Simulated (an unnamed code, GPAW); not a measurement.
# Accuracy in the optics of WS2 (model structure), part 2 of 2

Settings are changed, step by step, from a base run on WS2 (model structure). The structure is a model built here, which may or may not match a known phase. The cell is first relaxed with the unnamed code.

GPAW 26.7.0; DFT, PBE, plane-wave PAW (GPAW data sets), scalar-relativistic, RPA, optical limit.

So far. Step 3 (Ground state): There are states at the Fermi level within the smearing, so the occupations stay smeared and the carriers get a Drude term. Step 6 (Tetrahedron sum): The strongest peak goes from 6.68 to 6.71 eV.

## (8) Another setting tried

In this try the input is made faulty on purpose, to show what that does.

File df.py:

```python
from gpaw.response.df import DielectricFunction

df = DielectricFunction('full.gpw', frequencies={'type': 'nonlinear', 'domega0': 0.03, 'omega2': 8},
                        ecut=50,
                        eta=0.005,
                        nbands=46,
                        truncation='2D',
                        rate=0.2,
                        txt='df.txt')
for direction in ['x']:
    df.get_polarizability(xc='RPA', direction=direction, filename=f'df_{direction}.csv')
```

The run is started by

```console
OMP_NUM_THREADS=1 python df.py
```

Numbers of over 12 decimals in the logs are rounded to 6 here.

The program printed:

```text
Using integrator: PointIntegrator
NonLinearFrequencyDescriptor(from 0.000 to 98.221 eV, 539 points)
Nonperiodic BCs:  [False False  True]
Using integrator: PointIntegrator
NonLinearFrequencyDescriptor(from 0.000 to 98.221 eV, 539 points)
Nonperiodic BCs:  [False False  True]
Using integrator: PointIntegrator

Calculating chi0 body with:
    Ground state adapter containing:
    Number of spins: 1
    Number of kpoints: 576
    Number of irreducible kpoints: 61
    Number of completely occupied states: 12
    Number of partially occupied states: 15

    Linear response parametrization:
    q_c: [0.0, 0.0, 0.0]
    Number of frequency points: 539
    Planewave cutoff: 50.0
    Number of bands: 46
    Number of planewaves: 123
    Broadening (eta): 0.005

Integrating chi0 body.

Symmetries of q_c:
    Direct symmetries (Uq -> q): 6
    Indirect symmetries (TUq -> q): 6
In total 12 allowed symmetries.

61 groups of equivalent kpoints. 89.409722% reduction.

Integral kind: spectral function

Calculating chi0 optical extensions with:
    Ground state adapter containing:
    Number of spins: 1
    Number of kpoints: 576
    Number of irreducible kpoints: 61
    Number of completely occupied states: 12
    Number of partially occupied states: 15

    Linear response parametrization:
    Number of frequency points: 539
    Planewave cutoff: 50.0
    Number of bands: 46
    Number of planewaves: 123
    Broadening (eta): 0.005
Integrating chi0 head and wings.

Symmetries of q_c:
    Direct symmetries (Uq -> q): 6
    Indirect symmetries (TUq -> q): 6
In total 12 allowed symmetries.

61 groups of equivalent kpoints. 89.409722% reduction.

Integral kind: spectral function wings

Calculating drude chi0 with:
    Number of frequency points:539
    Plasma frequency decay rate: 0.2 eV

    Ground state adapter containing:
    Number of spins: 1
    Number of kpoints: 576
    Number of irreducible kpoints: 61
    Number of completely occupied states: 12
    Number of partially occupied states: 15

Symmetries of q_c:
    Direct symmetries (Uq -> q): 6
    Indirect symmetries (TUq -> q): 6
In total 12 allowed symmetries.

61 groups of equivalent kpoints. 89.409722% reduction.

Integral kind: intraband
Plasma frequency:
[[2.34+0.j 0.  +0.j 0.  +0.j]
 [0.  +0.j 2.34+0.j 0.  -0.j]
 [0.  +0.j 0.  -0.j 0.02+0.j]]
```

The run finished. A setting was moved off its sound value on purpose, so it serves as a test and not as the result.

The fault put into the input: a broadening far under the mesh's level spacing.

The base run's input doesn't have this fault.

The absorbance of the free sheet has structure finer than the step of the table below, so its rows give means over 0.5 eV, whole bins alone (the curve runs from 0.619 to 17.4 eV). Peaks (eV: height): sound run 1.04: 11.2, 5.17: 16.0, 6.66: 17.2, 9.09: 12.3, 10.03: 10.9; this run 4.98: 18.6, 5.12: 22.6, 5.42: 18.8, 6.28: 18.8, 6.39: 18.2, 6.60: 23.5, 6.71: 21.0.

The runs together. The absorbance of the free sheet by photon energy; means over each step:

```csv
photon energy (eV),sound run (%),this run (%)
1.0,9.64,10.7
1.5,5.84,4.68
2.0,4.03,3.70
2.5,4.44,4.42
3.0,4.70,4.60
3.5,5.67,5.69
4.0,5.50,4.99
4.5,8.14,7.94
5.0,13.3,14.2
5.5,13.6,13.5
6.0,13.2,13.0
6.5,15.8,16.6
7.0,15.1,15.5
7.5,11.4,11.4
8.0,8.00,6.87
8.5,9.59,9.65
9.0,11.5,11.8
9.5,10.0,9.53
10.0,10.5,10.9
10.5,9.59,9.32
11.0,9.61,9.64
11.5,9.25,9.42
12.0,7.42,7.26
12.5,6.71,6.46
13.0,7.51,7.64
13.5,7.11,6.99
14.0,6.65,6.48
14.5,6.67,6.63
15.0,6.86,6.93
15.5,7.05,7.14
16.0,6.66,6.69
16.5,5.33,5.27
17.0,4.34,4.11
```

## (9) Carrier damping, 0.01 eV

The carriers' scattering rate is a typed number in the Drude term.

Edit df.py of step 8 so:

```diff
@@ -4,6 +4,6 @@
                         ecut=50,
-                        eta=0.005,
+                        eta=0.1,
                         nbands=46,
                         truncation='2D',
-                        rate=0.2,
+                        rate=0.01,
                         txt='df.txt')
```

The run is started by

```console
OMP_NUM_THREADS=1 python df.py
```

The program printed:

```text
Using integrator: PointIntegrator
NonLinearFrequencyDescriptor(from 0.000 to 98.221 eV, 539 points)
Nonperiodic BCs:  [False False  True]
Using integrator: PointIntegrator
NonLinearFrequencyDescriptor(from 0.000 to 98.221 eV, 539 points)
Nonperiodic BCs:  [False False  True]
Using integrator: PointIntegrator

Calculating chi0 body with:
    Ground state adapter containing:
    Number of spins: 1
    Number of kpoints: 576
    Number of irreducible kpoints: 61
    Number of completely occupied states: 12
    Number of partially occupied states: 15

[...]
Integral kind: spectral function wings

Calculating drude chi0 with:
    Number of frequency points:539
    Plasma frequency decay rate: 0.01 eV

    Ground state adapter containing:
    Number of spins: 1
    Number of kpoints: 576
    Number of irreducible kpoints: 61
    Number of completely occupied states: 12
    Number of partially occupied states: 15

Symmetries of q_c:
    Direct symmetries (Uq -> q): 6
    Indirect symmetries (TUq -> q): 6
In total 12 allowed symmetries.

61 groups of equivalent kpoints. 89.409722% reduction.

Integral kind: intraband
Plasma frequency:
[[2.34+0.j 0.  +0.j 0.  +0.j]
 [0.  +0.j 2.34+0.j 0.  -0.j]
 [0.  +0.j 0.  -0.j 0.02+0.j]]
```

Read-outs, printed or worked out from the files:

```
strongest absorbance peak : 6.677 eV
peak absorbance           : 17.20 %
```

The absorbance of the free sheet has structure finer than the step of the table below, so its rows give means over 0.5 eV, whole bins alone (the curve runs from 0.619 to 17.4 eV). Peaks (eV: height): base run 1.04: 11.2, 5.17: 16.0, 6.66: 17.2, 9.09: 12.3, 10.03: 10.9; carrier damping, 0.01 eV 1.04: 9.84, 5.17: 15.9, 6.66: 17.2, 9.09: 12.3.

The runs together. The absorbance of the free sheet by photon energy; means over each step:

```csv
photon energy (eV),base run (%),"carrier damping, 0.01 eV (%)"
1.0,9.64,8.02
1.5,5.84,5.06
2.0,4.03,3.57
2.5,4.44,4.15
3.0,4.70,4.50
3.5,5.67,5.52
4.0,5.50,5.39
4.5,8.14,8.06
5.0,13.3,13.3
5.5,13.6,13.5
6.0,13.2,13.2
6.5,15.8,15.8
7.0,15.1,15.1
7.5,11.4,11.3
8.0,8.00,7.97
8.5,9.59,9.57
9.0,11.5,11.4
9.5,10.0,10.0
10.0,10.5,10.5
10.5,9.59,9.58
11.0,9.61,9.60
11.5,9.25,9.23
12.0,7.42,7.40
12.5,6.71,6.70
13.0,7.51,7.50
13.5,7.11,7.10
14.0,6.65,6.64
14.5,6.67,6.66
15.0,6.86,6.85
15.5,7.05,7.04
16.0,6.66,6.65
16.5,5.33,5.32
17.0,4.34,4.34
```

The strongest peak stays at 6.68 eV.

## (10) Fewer bands

Transitions reach only as high as the empty bands summed, and the bands left out also lower the static response.

Edit df.py of step 9 so:

```diff
@@ -5,5 +5,5 @@
                         eta=0.1,
-                        nbands=46,
+                        nbands=24,
                         truncation='2D',
-                        rate=0.01,
+                        rate=0.2,
                         txt='df.txt')
```

The run is started by

```console
OMP_NUM_THREADS=1 python df.py
```

The program printed:

```text
Using integrator: PointIntegrator
NonLinearFrequencyDescriptor(from 0.000 to 85.358 eV, 526 points)
Nonperiodic BCs:  [False False  True]
Using integrator: PointIntegrator
NonLinearFrequencyDescriptor(from 0.000 to 85.358 eV, 526 points)
Nonperiodic BCs:  [False False  True]
Using integrator: PointIntegrator

Calculating chi0 body with:
    Ground state adapter containing:
    Number of spins: 1
    Number of kpoints: 576
    Number of irreducible kpoints: 61
    Number of completely occupied states: 12
    Number of partially occupied states: 15

[...]
Integral kind: spectral function wings

Calculating drude chi0 with:
    Number of frequency points:526
    Plasma frequency decay rate: 0.2 eV

    Ground state adapter containing:
    Number of spins: 1
    Number of kpoints: 576
    Number of irreducible kpoints: 61
    Number of completely occupied states: 12
    Number of partially occupied states: 15

Symmetries of q_c:
    Direct symmetries (Uq -> q): 6
    Indirect symmetries (TUq -> q): 6
In total 12 allowed symmetries.

61 groups of equivalent kpoints. 89.409722% reduction.

Integral kind: intraband
Plasma frequency:
[[2.34+0.j 0.  +0.j 0.  +0.j]
 [0.  +0.j 2.34+0.j 0.  -0.j]
 [0.  +0.j 0.  -0.j 0.02+0.j]]
```

This step gave:

| Item | Value |
| --- | --- |
| strongest absorbance peak | 5.165 eV |
| peak absorbance | 15.96 % |

The runs together. Absorbance of the free sheet against photon energy; read off at these points:

```csv
photon energy (eV),base run (%),fewer bands (%)
1.00,10.9,10.9
1.50,5.64,5.64
2.00,3.52,3.51
2.50,4.40,4.39
3.00,4.36,4.35
3.50,5.96,5.94
4.00,5.43,5.41
4.50,8.51,8.47
5.00,13.9,13.8
5.17,16.0,15.9
5.50,13.3,13.2
6.00,13.0,-
6.50,14.9,-
6.66,17.2,-
7.00,15.3,-
7.50,11.0,-
8.00,7.43,-
8.50,9.18,-
9.00,11.5,-
9.09,12.3,-
9.50,10.1,-
10.00,10.9,-
10.50,9.41,-
11.00,9.44,-
11.50,9.10,-
12.00,7.27,-
12.50,6.65,-
13.00,7.40,-
13.50,6.84,-
14.00,6.47,-
14.50,6.64,-
15.00,6.88,-
15.50,6.81,-
16.00,6.65,-
16.50,5.29,-
17.00,4.34,-
```

The most distinct maxima of the absorbance of the free sheet (base run) lie at 1.04, 5.17, 6.66, 9.09 and 10.03 eV, the highest at 6.66 eV.

## (11) What came out

| Property | Result |
| --- | --- |
| strongest absorbance peak | 6.68 eV |
| peak absorbance | 17.2 % |

In the base run the highest peak of the absorbance, the carriers’ rise at the lowest energies apart, is 17.2 % of normally incident light, at 6.68 eV (E ∥ x, up to 17 eV). The carriers' damping of 0.2 eV is typed, not computed; it shapes the response at the lowest energies. The run has no spin polarisation; magnetic order or correlation, untested here, could change the spectrum. Spin-orbit coupling is left out although heavy atoms are present. The sum runs over mesh points, so small or evenly spaced maxima can still be ripples of the mesh. The curves end at 17 eV, about where the summed bands run out. GPAW gives the polarisability directly, with the Coulomb interaction cut off across the sheet. In this version of GPAW the matrix elements of the optical limit are incomplete, which can lower ε − 1 by up to a tenth where first-row anions or d states rule, and shift it by more in d metals. GPAW's carrier term has the form −ωp²/(ω + i·rate)², which damps like twice the rate and fails at low energy, so the curves leave the lowest energies out.

[Machine, clock and banner lines and Python warnings are left out of the logs.]

[Logs are printed without paths, hosts, clocks, repeated set-up lines and the standing remarks that a program may print on its own settings, such as how far it seeks lower states.]

[Hosts, paths, dates, database ids (printed as entryN), source tags and the programs' standing remarks are cut or masked in the printed files.]
